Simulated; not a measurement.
# LiH2N (P-42_1m): what size, symmetry and threads cost in G0W0, part 2 of 3

Wanted: scaling of time and memory of G0W0 for LiH2N (P-42_1m), at one physical accuracy.

G0W0 on LDA, plane waves, PAW. Known limits of the many-body steps: not at the basis limit; coarse k mesh.

So far. Step 10 (64 atoms (2×2×2 cells), 2×2×1 mesh): The gap on the mesh goes from 3.29 eV to 5.36 eV, a correction of +2.07 eV. Between the two edge states, bare exchange in place of the xc potential would open the gap by 9.08 eV, and correlation takes back 7.01 eV.

### Step 11. 128 atoms (4×2×2 cells), 1×2×1 mesh

Contents of input.yaml:

```yaml
crystal:
  lattice:
    - [14.19851856, 0.0, 0.0]
    - [0.0, 7.09925928, 0.0]
    - [0.0, 0.0, 9.4954355]
  atoms:
    - { symbol: Li, position: [0.125, 0.25, 0.0] }
    - { symbol: Li, position: [0.0, 0.0, 0.0] }
    - { symbol: H, position: [0.039330346, 0.3286606919, 0.3185599179] }
    - { symbol: H, position: [0.085669654, 0.0786606919, 0.1814400821] }
    - { symbol: H, position: [0.210669654, 0.1713393081, 0.3185599179] }
    - { symbol: H, position: [0.164330346, 0.4213393081, 0.1814400821] }
    - { symbol: "N", position: [0.0, 0.25, 0.389254984] }
    - { symbol: "N", position: [0.125, 0.0, 0.110745016] }
    - { symbol: Li, position: [0.125, 0.25, 0.5] }
    - { symbol: Li, position: [0.0, 0.0, 0.5] }
    - { symbol: H, position: [0.039330346, 0.3286606919, 0.8185599179] }
    - { symbol: H, position: [0.085669654, 0.0786606919, 0.6814400821] }
    - { symbol: H, position: [0.210669654, 0.1713393081, 0.8185599179] }
    - { symbol: H, position: [0.164330346, 0.4213393081, 0.6814400821] }
    - { symbol: "N", position: [0.0, 0.25, 0.889254984] }
    - { symbol: "N", position: [0.125, 0.0, 0.610745016] }
    - { symbol: Li, position: [0.125, 0.75, 0.0] }
    - { symbol: Li, position: [0.0, 0.5, 0.0] }
    - { symbol: H, position: [0.039330346, 0.8286606919, 0.3185599179] }
    - { symbol: H, position: [0.085669654, 0.5786606919, 0.1814400821] }
    - { symbol: H, position: [0.210669654, 0.6713393081, 0.3185599179] }
    - { symbol: H, position: [0.164330346, 0.9213393081, 0.1814400821] }
    - { symbol: "N", position: [0.0, 0.75, 0.389254984] }
    - { symbol: "N", position: [0.125, 0.5, 0.110745016] }
    - { symbol: Li, position: [0.125, 0.75, 0.5] }
    - { symbol: Li, position: [0.0, 0.5, 0.5] }
    - { symbol: H, position: [0.039330346, 0.8286606919, 0.8185599179] }
    - { symbol: H, position: [0.085669654, 0.5786606919, 0.6814400821] }
    - { symbol: H, position: [0.210669654, 0.6713393081, 0.8185599179] }
    - { symbol: H, position: [0.164330346, 0.9213393081, 0.6814400821] }
    - { symbol: "N", position: [0.0, 0.75, 0.889254984] }
    - { symbol: "N", position: [0.125, 0.5, 0.610745016] }
    - { symbol: Li, position: [0.375, 0.25, 0.0] }
    - { symbol: Li, position: [0.25, 0.0, 0.0] }
    - { symbol: H, position: [0.289330346, 0.3286606919, 0.3185599179] }
    - { symbol: H, position: [0.335669654, 0.0786606919, 0.1814400821] }
    - { symbol: H, position: [0.460669654, 0.1713393081, 0.3185599179] }
    - { symbol: H, position: [0.414330346, 0.4213393081, 0.1814400821] }
    - { symbol: "N", position: [0.25, 0.25, 0.389254984] }
    - { symbol: "N", position: [0.375, 0.0, 0.110745016] }
    - { symbol: Li, position: [0.375, 0.25, 0.5] }
    - { symbol: Li, position: [0.25, 0.0, 0.5] }
    - { symbol: H, position: [0.289330346, 0.3286606919, 0.8185599179] }
    - { symbol: H, position: [0.335669654, 0.0786606919, 0.6814400821] }
    - { symbol: H, position: [0.460669654, 0.1713393081, 0.8185599179] }
    - { symbol: H, position: [0.414330346, 0.4213393081, 0.6814400821] }
    - { symbol: "N", position: [0.25, 0.25, 0.889254984] }
    - { symbol: "N", position: [0.375, 0.0, 0.610745016] }
    - { symbol: Li, position: [0.375, 0.75, 0.0] }
    - { symbol: Li, position: [0.25, 0.5, 0.0] }
    - { symbol: H, position: [0.289330346, 0.8286606919, 0.3185599179] }
    - { symbol: H, position: [0.335669654, 0.5786606919, 0.1814400821] }
    - { symbol: H, position: [0.460669654, 0.6713393081, 0.3185599179] }
    - { symbol: H, position: [0.414330346, 0.9213393081, 0.1814400821] }
    - { symbol: "N", position: [0.25, 0.75, 0.389254984] }
    - { symbol: "N", position: [0.375, 0.5, 0.110745016] }
    - { symbol: Li, position: [0.375, 0.75, 0.5] }
    - { symbol: Li, position: [0.25, 0.5, 0.5] }
    - { symbol: H, position: [0.289330346, 0.8286606919, 0.8185599179] }
    - { symbol: H, position: [0.335669654, 0.5786606919, 0.6814400821] }
    - { symbol: H, position: [0.460669654, 0.6713393081, 0.8185599179] }
    - { symbol: H, position: [0.414330346, 0.9213393081, 0.6814400821] }
    - { symbol: "N", position: [0.25, 0.75, 0.889254984] }
    - { symbol: "N", position: [0.375, 0.5, 0.610745016] }
    - { symbol: Li, position: [0.625, 0.25, 0.0] }
    - { symbol: Li, position: [0.5, 0.0, 0.0] }
    - { symbol: H, position: [0.539330346, 0.3286606919, 0.3185599179] }
    - { symbol: H, position: [0.585669654, 0.0786606919, 0.1814400821] }
    - { symbol: H, position: [0.710669654, 0.1713393081, 0.3185599179] }
    - { symbol: H, position: [0.664330346, 0.4213393081, 0.1814400821] }
    - { symbol: "N", position: [0.5, 0.25, 0.389254984] }
    - { symbol: "N", position: [0.625, 0.0, 0.110745016] }
    - { symbol: Li, position: [0.625, 0.25, 0.5] }
    - { symbol: Li, position: [0.5, 0.0, 0.5] }
    - { symbol: H, position: [0.539330346, 0.3286606919, 0.8185599179] }
    - { symbol: H, position: [0.585669654, 0.0786606919, 0.6814400821] }
    - { symbol: H, position: [0.710669654, 0.1713393081, 0.8185599179] }
    - { symbol: H, position: [0.664330346, 0.4213393081, 0.6814400821] }
    - { symbol: "N", position: [0.5, 0.25, 0.889254984] }
    - { symbol: "N", position: [0.625, 0.0, 0.610745016] }
    - { symbol: Li, position: [0.625, 0.75, 0.0] }
    - { symbol: Li, position: [0.5, 0.5, 0.0] }
    - { symbol: H, position: [0.539330346, 0.8286606919, 0.3185599179] }
    - { symbol: H, position: [0.585669654, 0.5786606919, 0.1814400821] }
    - { symbol: H, position: [0.710669654, 0.6713393081, 0.3185599179] }
    - { symbol: H, position: [0.664330346, 0.9213393081, 0.1814400821] }
    - { symbol: "N", position: [0.5, 0.75, 0.389254984] }
    - { symbol: "N", position: [0.625, 0.5, 0.110745016] }
    - { symbol: Li, position: [0.625, 0.75, 0.5] }
    - { symbol: Li, position: [0.5, 0.5, 0.5] }
    - { symbol: H, position: [0.539330346, 0.8286606919, 0.8185599179] }
    - { symbol: H, position: [0.585669654, 0.5786606919, 0.6814400821] }
    - { symbol: H, position: [0.710669654, 0.6713393081, 0.8185599179] }
    - { symbol: H, position: [0.664330346, 0.9213393081, 0.6814400821] }
    - { symbol: "N", position: [0.5, 0.75, 0.889254984] }
    - { symbol: "N", position: [0.625, 0.5, 0.610745016] }
    - { symbol: Li, position: [0.875, 0.25, 0.0] }
    - { symbol: Li, position: [0.75, 0.0, 0.0] }
    - { symbol: H, position: [0.789330346, 0.3286606919, 0.3185599179] }
    - { symbol: H, position: [0.835669654, 0.0786606919, 0.1814400821] }
    - { symbol: H, position: [0.960669654, 0.1713393081, 0.3185599179] }
    - { symbol: H, position: [0.914330346, 0.4213393081, 0.1814400821] }
    - { symbol: "N", position: [0.75, 0.25, 0.389254984] }
    - { symbol: "N", position: [0.875, 0.0, 0.110745016] }
    - { symbol: Li, position: [0.875, 0.25, 0.5] }
    - { symbol: Li, position: [0.75, 0.0, 0.5] }
    - { symbol: H, position: [0.789330346, 0.3286606919, 0.8185599179] }
    - { symbol: H, position: [0.835669654, 0.0786606919, 0.6814400821] }
    - { symbol: H, position: [0.960669654, 0.1713393081, 0.8185599179] }
    - { symbol: H, position: [0.914330346, 0.4213393081, 0.6814400821] }
    - { symbol: "N", position: [0.75, 0.25, 0.889254984] }
    - { symbol: "N", position: [0.875, 0.0, 0.610745016] }
    - { symbol: Li, position: [0.875, 0.75, 0.0] }
    - { symbol: Li, position: [0.75, 0.5, 0.0] }
    - { symbol: H, position: [0.789330346, 0.8286606919, 0.3185599179] }
    - { symbol: H, position: [0.835669654, 0.5786606919, 0.1814400821] }
    - { symbol: H, position: [0.960669654, 0.6713393081, 0.3185599179] }
    - { symbol: H, position: [0.914330346, 0.9213393081, 0.1814400821] }
    - { symbol: "N", position: [0.75, 0.75, 0.389254984] }
    - { symbol: "N", position: [0.875, 0.5, 0.110745016] }
    - { symbol: Li, position: [0.875, 0.75, 0.5] }
    - { symbol: Li, position: [0.75, 0.5, 0.5] }
    - { symbol: H, position: [0.789330346, 0.8286606919, 0.8185599179] }
    - { symbol: H, position: [0.835669654, 0.5786606919, 0.6814400821] }
    - { symbol: H, position: [0.960669654, 0.6713393081, 0.8185599179] }
    - { symbol: H, position: [0.914330346, 0.9213393081, 0.6814400821] }
    - { symbol: "N", position: [0.75, 0.75, 0.889254984] }
    - { symbol: "N", position: [0.875, 0.5, 0.610745016] }
kpoints:
  mp_grid: { grid: [1, 2, 1] }
hamiltonian:
  xc: lda
scf:
  occupations: { method: fixed }
gw:
  n_empty_bands: 1008
  ecut_chi: 60.0
  qp_bands: [v1, c1]
  qp_kpoints: band_edges
  screening: { model: contour_deformation }
```

Command:

```sh
> dft run input.yaml --threads 16 --pin off --max-ram 36864MiB --backend cpu --events-out ev --progress --plain --runs-dir out
```

The job ended after 1.9 min (16 threads of Arm Neoverse V2, shared host; peak memory 11 GiB).

Numbers from this step:

```
bands summed                                 : 1168
RPA ε∞ on this mesh (eigenvalues)            : 2.792, 2.972, 2.972
plane waves in the screening matrix          : 991
G0W0 gap on the mesh                         : 5.362 eV
k of the valence top                         : 0, 0, 0
k of the conduction bottom                   : 0, 0, 0
starting gap on the mesh                     : 3.293 eV
least direct G0W0 gap on the computed points : 5.362 eV
```

The gap on the mesh goes from 3.29 eV to 5.36 eV, a correction of +2.07 eV. Between the two edge states, bare exchange in place of the xc potential would open the gap by 9.08 eV, and correlation takes back 7.01 eV.

(Continued in part 3 of 3.)

[Paths, hosts, dates, memory and timing lines, banners, echoed tables and standing remarks are left out of the program output.]

[Logs are printed without paths, hosts, clocks, repeated set-up lines and the standing remarks that a program may print on its own settings, such as how far it seeks lower states.]

[Runs of the session that timed out or met a known fault of the program may be left out.]

[Cells called generated may have been cut or substituted from an entry of the Crystallography Open Database or the Materials Project.]

[Hosts, paths, dates, database ids (printed as entryN), source tags and the programs' standing remarks are cut or masked in the printed files.]
